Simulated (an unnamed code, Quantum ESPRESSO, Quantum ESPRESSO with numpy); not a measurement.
## CaC2: Seebeck coefficient, 300 K against n-type doping, fitted and tested on a withheld row

System: CaC2, 1 Ca and 2 C in the cell, space group R-3m. Cell as run: a = 4.427, b = 4.427, c = 4.427 Å, angles 50.4, 50.4, 50.4°, 3 atoms.

Method: DFT LDA, scalar-relativistic, plane waves, PseudoDojo norm-conserving pseudopotentials (Quantum ESPRESSO 7.5 and the unnamed code). Semilocal functionals usually give gaps that are too small, and light masses that are too light along with them.

Boltzmann transport in rigid bands with a constant relaxation time, without phonon drag. Mean of the diagonal.

Results; the value marked ? is withheld:

| n-type doping (cm⁻³) | Seebeck coefficient, 300 K (μV/K) |
| --- | --- |
| 1.000e17 | -760.9 |
| 1.000e18 | -562.6 |
| 3.000e18 | ? |
| 1.000e19 | -365.6 |
| 3.000e19 | -273.9 |
| 1.000e20 | -179.7 |
| 3.000e20 | -107.4 |
| 1.000e21 | -53.1 |

Q: Fit the rows given and predict the Seebeck coefficient, 300 K at n-type doping = 3.000e18 cm⁻³.

**Law.** For a non-degenerate semiconductor the Seebeck coefficient moves by (k/e) ln 10 = 198 μV/K for each decade of carriers, a straight line in log10 n. Only rows with |S| over 200 μV/K (a picked bound, near the onset of degeneracy) and past any maximum of |S| are used. In symbols, S = c0 + c1 log10 n, with Seebeck coefficient, 300 K in μV/K.

**Fit.** Least squares on 4 rows: the means are 18.3693 for log10 n and -490.75 for the value; the sums about the means are Sxx = 3.63615 and Sxy = 715.587. So c1 = Sxy/Sxx = 196.798 and c0 = -490.75 − c1 × 18.3693 = -4105.79.

| n-type doping (cm⁻³) | log10 n | computed | fit | computed − fit |
| --- | --- | --- | --- | --- |
| 1.000e17 | 17 | -760.9 | -760.22 | -0.68 |
| 1.000e18 | 18 | -562.6 | -563.43 | 0.83 |
| 1.000e19 | 19 | -365.6 | -366.63 | 1.03 |
| 3.000e19 | 19.477 | -273.9 | -272.76 | -1.14 |

The slope is 197 μV/K a decade, 99 % of the non-degenerate 198.

**Prediction.** At n-type doping = 3.000e18 cm⁻³, log10 n = 18.477, so the law predicts -469.55 μV/K. The computed value is -468.2 μV/K, 1.35 above the prediction (0.3 % of it). The row lies between fitted rows, so this is an interpolation. The miss is 1.4 times the rms residual of the fit, 0.94.

Measured cost of this study's runs, whether or not they are used above (Quantum ESPRESSO's pw.x, LDA, CaC2, 3 atoms, cutoff 82 Ry), all on 4 MPI ranks of Arm Neoverse V1, shared host:

| run | k-mesh | dense mesh | runs | wall time |
| --- | --- | --- | --- | --- |
| SCF | 6×6×6 | – | 2 | 12 to 15 s each |
| cell relaxation | 6×6×6 | – | 1 | 1.7 min |
| states at fixed density | 12×12×12 | 12×12×12 | 1 | 69 s |
| bands at fixed density | – | – | 2 | 20 to 55 s each |

Each time is that of one step. Some steps read the files of earlier runs, which need not all be listed here.

[Hosts, paths, dates, database ids (printed as entryN), source tags and the programs' standing remarks are cut or masked in the printed files.]
